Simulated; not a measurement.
## V_P in BP (F-43m), charge +3

How does the lattice of BP (F-43m) respond to V_P at charge +3, and which states lie at the filling edge? The model is a cell of 54 host atoms with 1 P taken out.

Program: an electronic-structure code. Level of theory: plane-wave PAW DFT, r2SCAN; relaxation and single points of a defect supercell at fixed charge in a uniform background. Results are calculated unless marked as measured.

**1. The starting structure**

The cell holds 53 atoms: 27 B and 26 P. Its edges and angles: a = 9.479 Å, b = 9.479 Å, c = 9.479 Å, α = 60.0°, β = 60.0°, γ = 60.0°. It derives from BP (space group F-43m). Nearest the centre at fractional (0.250, 0.583, 0.583): B34 at 1.93 Å, B28 at 1.93 Å, B16 at 1.93 Å, B32 at 1.93 Å, P15 at 3.16 Å, P25 at 3.16 Å, P21 at 3.16 Å, P6 at 3.16 Å. The cell carries charge +3.

Known beforehand: the electronic dielectric constant, 9.31, and the static one, 9.42, computed on the host (DFPT, PBEsol, on the r2SCAN cell), and a cell off the functional's own equilibrium shifts the ionic part.

The relaxed host is scaled by −1.5 % along all axes; the dielectric constants are those of the unstrained host.

The cell's shortest repeat is 9.5 Å.

**2. Relaxing the atoms, r2SCAN**

Random displacements of about 0.05 Å break the site symmetry at the start, so that the relaxation can reach a distorted minimum if there is one. Forces are taken on a 2×2×2 shifted mesh. The cell holds 3 electrons fewer than the neutral one, with a uniform background that keeps it neutral on the whole.

qp3.relax/input.yaml reads:

```yaml
crystal:
  lattice:
    - [0.0, 6.70248788, 6.70248788]
    - [6.70248788, 0.0, 6.70248788]
    - [6.70248788, 6.70248788, 0.0]
  atoms:
    - { symbol: B, position: [0.0, 0.0, 0.0] }
    - { symbol: P, position: [0.25, 0.25, 0.25] }
    - { symbol: B, position: [0.0, 0.0, 0.33333333] }
    - { symbol: P, position: [0.25, 0.25, 0.58333333] }
    - { symbol: B, position: [0.0, 0.0, 0.66666667] }
    - { symbol: P, position: [0.25, 0.25, 0.91666667] }
    - { symbol: B, position: [0.0, 0.33333333, 0.0] }
    - { symbol: P, position: [0.25, 0.58333333, 0.25] }
    - { symbol: B, position: [0.0, 0.33333333, 0.33333333] }
    - { symbol: B, position: [0.0, 0.33333333, 0.66666667] }
    - { symbol: P, position: [0.25, 0.58333333, 0.91666667] }
    - { symbol: B, position: [0.0, 0.66666667, 0.0] }
    - { symbol: P, position: [0.25, 0.91666667, 0.25] }
    - { symbol: B, position: [0.0, 0.66666667, 0.33333333] }
    - { symbol: P, position: [0.25, 0.91666667, 0.58333333] }
    - { symbol: B, position: [0.0, 0.66666667, 0.66666667] }
    - { symbol: P, position: [0.25, 0.91666667, 0.91666667] }
    - { symbol: B, position: [0.33333333, 0.0, 0.0] }
    - { symbol: P, position: [0.58333333, 0.25, 0.25] }
    - { symbol: B, position: [0.33333333, 0.0, 0.33333333] }
    - { symbol: P, position: [0.58333333, 0.25, 0.58333333] }
    - { symbol: B, position: [0.33333333, 0.0, 0.66666667] }
    - { symbol: P, position: [0.58333333, 0.25, 0.91666667] }
    - { symbol: B, position: [0.33333333, 0.33333333, 0.0] }
    - { symbol: P, position: [0.58333333, 0.58333333, 0.25] }
    - { symbol: B, position: [0.33333333, 0.33333333, 0.33333333] }
    - { symbol: P, position: [0.58333333, 0.58333333, 0.58333333] }
    - { symbol: B, position: [0.33333333, 0.33333333, 0.66666667] }
    - { symbol: P, position: [0.58333333, 0.58333333, 0.91666667] }
    - { symbol: B, position: [0.33333333, 0.66666667, 0.0] }
    - { symbol: P, position: [0.58333333, 0.91666667, 0.25] }
    - { symbol: B, position: [0.33333333, 0.66666667, 0.33333333] }
    - { symbol: P, position: [0.58333333, 0.91666667, 0.58333333] }
    - { symbol: B, position: [0.33333333, 0.66666667, 0.66666667] }
    - { symbol: P, position: [0.58333333, 0.91666667, 0.91666667] }
    - { symbol: B, position: [0.66666667, 0.0, 0.0] }
    - { symbol: P, position: [0.91666667, 0.25, 0.25] }
    - { symbol: B, position: [0.66666667, 0.0, 0.33333333] }
    - { symbol: P, position: [0.91666667, 0.25, 0.58333333] }
    - { symbol: B, position: [0.66666667, 0.0, 0.66666667] }
    - { symbol: P, position: [0.91666667, 0.25, 0.91666667] }
    - { symbol: B, position: [0.66666667, 0.33333333, 0.0] }
    - { symbol: P, position: [0.91666667, 0.58333333, 0.25] }
    - { symbol: B, position: [0.66666667, 0.33333333, 0.33333333] }
    - { symbol: P, position: [0.91666667, 0.58333333, 0.58333333] }
    - { symbol: B, position: [0.66666667, 0.33333333, 0.66666667] }
    - { symbol: P, position: [0.91666667, 0.58333333, 0.91666667] }
    - { symbol: B, position: [0.66666667, 0.66666667, 0.0] }
    - { symbol: P, position: [0.91666667, 0.91666667, 0.25] }
    - { symbol: B, position: [0.66666667, 0.66666667, 0.33333333] }
    - { symbol: P, position: [0.91666667, 0.91666667, 0.58333333] }
    - { symbol: B, position: [0.66666667, 0.66666667, 0.66666667] }
    - { symbol: P, position: [0.91666667, 0.91666667, 0.91666667] }
  host:
    repeats: [3, 3, 3]
    atoms:
      - { symbol: B, position: [0.0, 0.0, 0.0] }
      - { symbol: P, position: [0.75, 0.75, 0.75] }
total_charge: 3
basis:
  ecutwfc: 500
  xc_grid: 2
hamiltonian:
  xc: r2scan
  pseudopotentials: { kind: paw, paw: { folder: soft_1 } }
kpoints:
  mp_grid: { grid: [2, 2, 2], shift: [0.5, 0.5, 0.5] }
scf:
  occupations: { method: fixed }
  max_iter: 60
output:
  forces: true
  charged_corrections:
    epsilon: 9.31
    static_epsilon: 9.42
    defect_position: [0.25, 0.583333, 0.583333]
relax:
  f_tol: 0.02
  max_steps: 80
  random_displacement: { amplitude: 0.05, seed: 745 }
checkpoint:
  write: "../qp3.relax.run"
  compress: false
  write_wavefunctions: true
  write_every: 100000
```

Run with:

```console
dft run input.yaml --threads 4 --pin off --max-ram 7536MiB --backend cpu --events-out ev --progress --plain --runs-dir out
```

Numbers of over 12 decimals in the logs are rounded to 6 here.

Output:

```text
[... repeated set-up lines and file paths are left out, and long positions are rounded to six places ...]
Engine: dft, aarch64-unknown-linux-gnu
Pseudopotentials: kind: paw
Pseudopotential: B, paw, valence charge 3, recommended cutoff 500 eV (meta_gga), soft_1/B.paw
Pseudopotential: P, paw, valence charge 5, recommended cutoff 500 eV (meta_gga), soft_1/P.paw
Functional definition: r2SCAN
  parameter k0 = 0.174
  parameter k1 = 0.065
  parameter a1 = 4.9479
  exchange = r2scan_x(k0 = k0, k1 = k1, a1 = a1)
  correlation = r2scan_c
Crystal: 53 atoms, lattice volume = 602.196 Å³
Basis set: ecut = 500 eV, 15353 PW (Γ), exchange–correlation on 144×144×144 points (8 copies of the dense FFT grid, shifted against one another)
Bands: 157, of which v1, the nominal top of the filled ones, is band 104 counted from 1 (103 counted from 0)
Symmetry: 1 space group operations
k-points: 4 of 8 (time reversal used)
Non-local potential: B, projectors of the file, l = 0: 2, l = 1: 2, l = 2: 1
Non-local potential: P, projectors of the file, l = 0: 2, l = 1: 2, l = 2: 1
PAW form: soft (Blöchl's): semilocal exchange-correlation on the pseudo side does not see the compensation charge
PAW frozen core: B, regenerated for the run's functional (the file was generated under x = pbe(κ = 0.804, μ = 0.219515), c = pbe(β = 0.066725))
PAW frozen core: P, regenerated for the run's functional (the file was generated under x = pbe(κ = 0.804, μ = 0.219515), c = pbe(β = 0.066725))
PAW one-centre angular grid: B, 302 points (default); XC on 223 of its mesh's 2233 points in the sphere
PAW one-centre angular grid: P, 302 points (default); XC on 160 Gauss nodes
Initial density: superposition of atomic densities (chi_scale 0.1, normalization cell, long waves kept (reshape's long-wave potential 0.02 eV rms))
Initial wavefunctions: pseudopotential atomic-orbital guess
Functional: x = r2scan, c = r2scan; τ floored in thin density (d = 2e-4 eV/Å³)
SCF iter   1: F=—  HF=-24022.785999 eV  |F-HF|=—  |Δ(HF+E_count)|=         —  Δρ=9.21e-2  dr2=5.93e1  dr2_τ=5.80e0  ethr=3.10e-3  ⟨swp⟩=5.0  Hψ=2231  notcnv=0  defer=193
preconditioner: auto → Resta (q_TF=auto, 2.285 Å⁻¹)  ε∞=4.5  [insulator: Δε(μ)=0.055 eV  Ē_g=11.741 eV  n_scr=112 (ndim 8)  ℏωp=21.8 eV  f_vac=0.000  ε∞_Penn≈4.5]
SCF iter   2: F=—  HF=-24012.200182 eV  |F-HF|=—  |Δ(HF+E_count)|=    1.06e1  Δρ=4.45e-2  dr2=1.16e1  dr2_τ=2.96e-1  ethr=3.10e-3  ⟨swp⟩=3.0  Hψ=1100  notcnv=0  defer=204
SCF iter   3: F=—  HF=-24011.071520 eV  |F-HF|=—  |Δ(HF+E_count)|=    1.13e0  Δρ=1.24e-2  dr2=1.28e0  dr2_τ=5.82e-2  ethr=3.10e-3  ⟨swp⟩=3.0  Hψ=763  notcnv=0  defer=204
SCF iter   4: F=—  HF=-24011.001438 eV  |F-HF|=—  |Δ(HF+E_count)|=   7.01e-2  Δρ=2.94e-3  dr2=6.60e-2  dr2_τ=2.81e-3  ethr=6.18e-4  ⟨swp⟩=3.0  Hψ=1050  notcnv=0  defer=204
SCF iter   5: F=—  HF=-24011.014612 eV  |F-HF|=—  |Δ(HF+E_count)|=   1.32e-2  Δρ=6.99e-4  dr2=2.48e-3  dr2_τ=2.31e-4  ethr=3.17e-5  ⟨swp⟩=4.0  Hψ=1000  notcnv=0  defer=204
SCF iter   6: F=—  HF=-24011.015439 eV  |F-HF|=—  |Δ(HF+E_count)|=   8.27e-4  Δρ=1.93e-4  dr2=4.43e-4  dr2_τ=2.16e-5  ethr=1.19e-6  ⟨swp⟩=3.0  Hψ=1197  notcnv=0  defer=204
SCF iter   7: F=—  HF=-24011.015434 eV  |F-HF|=—  |Δ(HF+E_count)|=   4.32e-6  Δρ=4.59e-5  dr2=2.37e-5  dr2_τ=1.06e-6  ethr=2.13e-7  ⟨swp⟩=2.0  Hψ=698  notcnv=0  defer=204
SCF iter   8: F=-24011.015434 eV  HF=-24011.015434 eV  |F-HF|=5.18e-7  |Δ(HF+E_count)|=   2.20e-7  Δρ=1.10e-5  dr2=1.18e-6  dr2_τ=6.43e-8  ethr=4.81e-9  ⟨swp⟩=5.0  Hψ=1835  notcnv=0
SCF 1 converged in 8 iterations: F = -24011.015434 eV  dr2 = 1.18e-6
  greatest PAW one-centre occupation: 0.768 electrons in one spin orbital (limit 2), on the P atom at site 30 (counted from 0), in its partial waves of l = 0
relax step   1: F+E_penalty+E_count = -24011.01543359 eV  Δ(F+E_penalty+E_count) = +0.000e0 eV  max|allowed force component| = 2.056e0 eV/Å  Δτ_max = 0.0000 Å  (8 SCF iters, dr2 threshold 1.00e-5 eV, accepted)
[... the SCF cycles and remarks between the steps are left out from here to the last step ...]
relax step   2: F+E_penalty+E_count = -24012.43251075 eV  Δ(F+E_penalty+E_count) = -1.417e0 eV  max|allowed force component| = 1.122e0 eV/Å  Δτ_max = 0.0796 Å  (5 SCF iters, dr2 threshold 1.00e-4 eV, accepted)
relax step   3: F+E_penalty+E_count = -24012.79135383 eV  Δ(F+E_penalty+E_count) = -3.588e-1 eV  max|allowed force component| = 3.476e-1 eV/Å  Δτ_max = 0.0959 Å  (5 SCF iters, dr2 threshold 7.86e-5 eV, accepted)
relax step   4: F+E_penalty+E_count = -24012.81877209 eV  Δ(F+E_penalty+E_count) = -2.742e-2 eV  max|allowed force component| = 2.174e-1 eV/Å  Δτ_max = 0.0398 Å  (17 SCF iters, dr2 threshold 1.16e-5 eV, accepted)
relax step   5: F+E_penalty+E_count = -24012.85224728 eV  Δ(F+E_penalty+E_count) = -3.348e-2 eV  max|allowed force component| = 8.578e-2 eV/Å  Δτ_max = 0.0155 Å  (7 SCF iters, dr2 threshold 4.54e-6 eV, accepted)
relax step   6: F+E_penalty+E_count = -24012.86205689 eV  Δ(F+E_penalty+E_count) = -9.810e-3 eV  max|allowed force component| = 1.447e-1 eV/Å  Δτ_max = 0.0189 Å  (10 SCF iters, dr2 threshold 1.14e-6 eV, accepted)
relax step   7: F+E_penalty+E_count = -24012.90013103 eV  Δ(F+E_penalty+E_count) = -3.807e-2 eV  max|allowed force component| = 2.493e-1 eV/Å  Δτ_max = 0.0335 Å  (10 SCF iters, dr2 threshold 3.26e-6 eV, accepted)
relax step   8: F+E_penalty+E_count = -24013.04226146 eV  Δ(F+E_penalty+E_count) = -1.421e-1 eV  max|allowed force component| = 4.994e-1 eV/Å  Δτ_max = 0.0688 Å  (6 SCF iters, dr2 threshold 6.21e-5 eV, accepted)
relax step   9: F+E_penalty+E_count = -24013.17378779 eV  Δ(F+E_penalty+E_count) = -1.315e-1 eV  max|allowed force component| = 1.851e-1 eV/Å  Δτ_max = 0.1161 Å  (5 SCF iters, dr2 threshold 1.00e-4 eV, accepted)
relax step  10: F+E_penalty+E_count = -24013.19210165 eV  Δ(F+E_penalty+E_count) = -1.831e-2 eV  max|allowed force component| = 3.313e-2 eV/Å  Δτ_max = 0.0343 Å  (5 SCF iters, dr2 threshold 4.70e-6 eV, accepted)
relax step  11: F+E_penalty+E_count = -24013.19292356 eV  Δ(F+E_penalty+E_count) = -8.219e-4 eV  max|allowed force component| = 1.245e-2 eV/Å  Δτ_max = 0.0042 Å  (5 SCF iters, accepted)
relax step  12: F+E_penalty+E_count = -24013.19297576 eV  Δ(F+E_penalty+E_count) = -5.220e-5 eV  max|allowed force component| = 3.437e-3 eV/Å  Δτ_max = 0.0012 Å  (4 SCF iters, accepted)
relax step  13: F+E_penalty+E_count = -24013.19298693 eV  Δ(F+E_penalty+E_count) = -1.117e-5 eV  max|allowed force component| = 2.506e-3 eV/Å  Δτ_max = 0.0006 Å  (3 SCF iters, accepted)
relax step  14: F+E_penalty+E_count = -24013.19299487 eV  Δ(F+E_penalty+E_count) = -7.942e-6 eV  max|allowed force component| = 2.575e-3 eV/Å  Δτ_max = 0.0005 Å  (3 SCF iters, accepted)
relax step  15: F+E_penalty+E_count = -24013.19300608 eV  Δ(F+E_penalty+E_count) = -1.121e-5 eV  max|allowed force component| = 2.993e-3 eV/Å  Δτ_max = 0.0005 Å  (4 SCF iters, accepted)
SCF iter   1: F=—  HF=-24013.193235 eV  |F-HF|=—  |Δ(HF+E_count)|=         —  Δρ=1.47e-4  dr2=1.15e-4  dr2_τ=1.29e-5  ethr=3.92e-7  ⟨swp⟩=4.0  Hψ=1242  notcnv=0  defer=204
SCF iter   2: F=—  HF=-24013.193223 eV  |F-HF|=—  |Δ(HF+E_count)|=   1.25e-5  Δρ=7.33e-5  dr2=2.46e-5  dr2_τ=1.86e-7  ethr=5.51e-8  ⟨swp⟩=1.0  Hψ=660  notcnv=0  defer=204
SCF iter   3: F=—  HF=-24013.193018 eV  |F-HF|=—  |Δ(HF+E_count)|=   2.05e-4  Δρ=6.20e-6  dr2=1.78e-7  dr2_τ=2.68e-8  ethr=1.18e-8  ⟨swp⟩=2.0  Hψ=718  notcnv=0  defer=204
SCF iter   4: F=-24013.193018 eV  HF=-24013.193018 eV  |F-HF|=8.29e-9  |Δ(HF+E_count)|=   1.55e-8  Δρ=2.36e-6  dr2=1.97e-8  dr2_τ=4.54e-10  ethr=4.81e-11  ⟨swp⟩=5.0  Hψ=2068  notcnv=0
SCF 16 converged in 4 iterations: F = -24013.193018 eV  dr2 = 1.97e-8
relax step  16: F+E_penalty+E_count = -24013.19301835 eV  Δ(F+E_penalty+E_count) = -1.226e-5 eV  max|allowed force component| = 2.497e-3 eV/Å  Δτ_max = 0.0007 Å  (4 SCF iters, accepted)
NSCF: frozen V_eff on 4 k-points
the band table was solved once a step of the walk had ended and its energy, with any forces and stress, was formed, with the checks that follow a solve (3919 applications of the Hamiltonian). They found nothing against the state; [...]
iter 1 solved again at ethr=9.47e-12 eV; its pass at ethr=3.10e-3 eV (dr2=1.97e-8 eV) is discarded
SCF iter   1: F=—  HF=-24013.193018 eV  |F-HF|=—  |Δ(HF+E_count)|=         —  Δρ=2.36e-6  dr2=1.97e-8  dr2_τ=4.55e-10  ethr=9.47e-12  ⟨swp⟩=1.0  Hψ=1752  notcnv=0
SCF iter   2: F=-24013.193018 eV  HF=-24013.193018 eV  |F-HF|=3.63e-9  |Δ(HF+E_count)|=   6.24e-9  Δρ=1.46e-6  dr2=7.47e-9  dr2_τ=6.91e-11  ethr=9.47e-12  ⟨swp⟩=3.0  Hψ=1250  notcnv=0
SCF 17 converged in 2 iterations: F = -24013.193018 eV  dr2 = 7.47e-9
NSCF: frozen V_eff on 4 k-points
the band table was solved once a step of the walk had ended and its energy, with any forces and stress, was formed, with the checks that follow a solve (2390 applications of the Hamiltonian). They found nothing against the state; [...]
SCF converged after 2 iterations
Free energy (F): -24013.193018 eV
Harris-Foulkes:  -24013.193018 eV  (|F-HF|=3.63e-9)
Internal energy: -24013.193018 eV  (E = F + TS)
E sigma→0 (E₀):  -24013.193018 eV
Fermi energy:    8.968003 eV
--- Per-component energies (eV) ---
  E_band       = 502.431343
  E_kinetic    = 3185.999521
  E_local      = -1856.563500  (includes V_loc(G=0)·N_el)
  E_nonlocal   = 1021.483586
  E_hartree    = 572.384406
  E_xc         = -2655.613884
  E_vxc        = -2853.350469  (∫ρ·V_xc dr)
  E_paw        = -16866.924796  (= ΣΔE_a)
  E_vpaw       = -269.192833  (= ΣTr[D̂ρ^β])
  E_aug_tail   = 0.000008  (compensation charges beyond the density's cutoff)
  E_vtau       = 129.286240  (kinetic-family band-sum trace: ∫τ·v_τ [+ j·A + Jᵃ·Aᵃ] dr)
  E_ewald      = -7411.098521
  E_core_change = -2.859838  (= ΣΔE_core)
  E_smearing   = -0.000000  (= −TS)
  E_closure    = -0.000000  (closes the sum)
  E_deformation_potential = 49.788308  (in the stress; not in F)
  Σ components = -24013.193018   (vs F -24013.193018, Δ=0.00e0)
--- Forces (eV/Å), atoms counted from 1 ---
  atom   1  B     -0.00089184    -0.00044066     0.00112749
  atom   2  P      0.00056310    -0.00000808    -0.00094471
  [... 3 atoms left out ...]
  atom   6  P      0.00078991     0.00053423    -0.00002739
  [... 4 atoms left out ...]
  atom  11  P      0.00250141     0.00207778     0.00037821
  [... 1 atom left out ...]
  atom  13  P     -0.00014872    -0.00101722     0.00000469
  [... 1 atom left out ...]
  atom  15  P      0.00001577    -0.00050187    -0.00099316
  atom  16  B      0.00027562    -0.00097978     0.00013849
  [... 10 atoms left out ...]
  atom  27  P     -0.00034970    -0.00131988    -0.00181003
  atom  28  B     -0.00140549     0.00055349     0.00060885
  [... 3 atoms left out ...]
  atom  32  B     -0.00096124    -0.00030326     0.00007946
  [... 1 atom left out ...]
  atom  34  B     -0.00129437     0.00002195     0.00235126
  [... 16 atoms left out ...]
  atom  51  P      0.00026225     0.00032137    -0.00007430
  [... 2 atoms left out ...]
  max |Σ_I F_I| component: 4.12e-4 eV/Å
--- Charged-cell corrections in eV (Makov–Payne, q = +3.000 e, ε = 9.420) ---
  F (periodic)     = -24013.193018  (uncorrected; the corrections below are reported, never added to it)
  E_corr1          = +2.352738  (monopole, q²α_M/2εL)
  F Makov-Payne    = -24010.840280  (F + E_corr1; no measured alignment; for a localised charge, not one spread in a band: unchecked)
  no potential alignment in this run, which stands beside a crystal: run the host's input off dft write-host-input, and read the two finished runs by dft place-levels (neither reads a slab, a wire or a sheet, whose cell leaves a vacuum)
--- Band table (eV) ---
  k-point 0: bands = ["-6.9805", "-5.9399", "-5.3166", "-5.3162", [... 149 left out ...] "15.8074", "15.8134", "15.9177", "16.3061"]
  k-point 1: bands = ["-6.6328", "-6.2819", "-5.9094", "-5.6406", [... 149 left out ...] "15.8907", "16.0129", "16.0289", "16.1649"]
  [... further k-points left out ...]
--- Relaxed structure (16 steps of the walk, 16 accepted, 0 SCFs on fresh bases) ---
  F+E_penalty+E_count = -24013.19301835 eV   max|allowed force component| = 2.497e-3 eV/Å
  atoms:
    - { symbol: B, position: [-0.001736, 0.000273, 0.000277] }
    - { symbol: P, position: [0.250664, 0.249623, 0.249522] }
    [... 3 atoms left out ...]
    - { symbol: P, position: [0.247207, 0.252185, 0.919379] }
    [... 4 atoms left out ...]
    - { symbol: P, position: [0.247634, 0.580523, 0.919103] }
    [... 1 atom left out ...]
    - { symbol: P, position: [0.247206, 0.919412, 0.252176] }
    [... 1 atom left out ...]
    - { symbol: P, position: [0.247640, 0.919235, 0.580462] }
    - { symbol: B, position: [-0.040021, 0.679697, 0.679653] }
    [... 10 atoms left out ...]
    - { symbol: P, position: [0.586895, 0.580092, 0.580026] }
    - { symbol: B, position: [0.346620, 0.293527, 0.679500] }
    [... 3 atoms left out ...]
    - { symbol: B, position: [0.346623, 0.679544, 0.293476] }
    [... 1 atom left out ...]
    - { symbol: B, position: [0.346887, 0.679743, 0.679678] }
    [... 16 atoms left out ...]
    - { symbol: P, position: [0.918793, 0.919542, 0.580332] }
    [... 2 atoms left out ...]
```

Wall time 5.2 min (4 threads of Arm Neoverse V2, shared host); peak memory 2.8 GiB.

Relaxation path:

| step | energy less that of the first step (eV) | largest force component (eV/Å) |
| --- | --- | --- |
| 1 | 0.0000 | 2.0560 |
| 2 | -1.4171 | 1.1215 |
| 3 | -1.7759 | 0.3476 |
| 4 | -1.8033 | 0.2174 |
| 5 | -1.8368 | 0.0858 |
| 6 | -1.8466 | 0.1447 |
| 7 | -1.8847 | 0.2493 |
| 8 | -2.0268 | 0.4994 |
| 9 | -2.1584 | 0.1851 |
| 10 | -2.1767 | 0.0331 |
| 11 | -2.1775 | 0.0125 |
| 12 | -2.1775 | 0.0034 |
| 13 | -2.1776 | 0.0025 |
| 14 | -2.1776 | 0.0026 |
| 15 | -2.1776 | 0.0030 |
| 16 | -2.1776 | 0.0025 |

The atoms that moved most (Å, from the sites as typed, ahead of the random displacement, the mean shift of all atoms taken out):

| atom | dx | dy | dz | length |
| --- | --- | --- | --- | --- |
| B34 | 0.178 | 0.181 | 0.181 | 0.312 |
| B16 | 0.178 | -0.178 | -0.178 | 0.308 |
| B32 | -0.177 | -0.175 | 0.178 | 0.306 |
| B28 | -0.177 | 0.178 | -0.175 | 0.306 |
| P27 | -0.040 | 0.005 | 0.005 | 0.041 |
| P45 | -0.038 | -0.004 | -0.004 | 0.038 |
| P25 | -0.004 | 0.037 | 0.004 | 0.037 |
| P21 | -0.004 | 0.004 | 0.037 | 0.037 |

The largest force component ends at 0.0025 eV/Å, within the tolerance of 0.02 eV/Å. The energy fell by 2.18 eV, counted from the randomly displaced start.

Neighbours of the ideal centre at the end:

| atom | distance (Å) |
| --- | --- |
| B34 | 2.242 |
| B28 | 2.243 |
| B32 | 2.243 |
| B16 | 2.245 |
| P11 | 3.158 |
| P15 | 3.159 |
| P6 | 3.162 |
| P13 | 3.162 |
| P27 | 3.163 |
| P47 | 3.163 |
| P51 | 3.163 |
| P21 | 3.166 |
| P25 | 3.166 |
| P4 | 3.169 |
| P45 | 3.170 |
| P8 | 3.170 |

(Part 1 of 2 ends here.)

[Logs are printed without paths, hosts, clocks, repeated set-up lines and the standing remarks that a program may print on its own settings, such as how far it seeks lower states.]

[Hosts, paths, dates, database ids (printed as entryN), source tags and the programs' standing remarks are cut or masked in the printed files.]

[A defect's name tells the site on which it was built; relaxed atoms can leave that site.]

[For some hosts the program warned that the k-mesh of the response run may be too coarse for force constants and the static dielectric constant; such warnings are not shown here.]
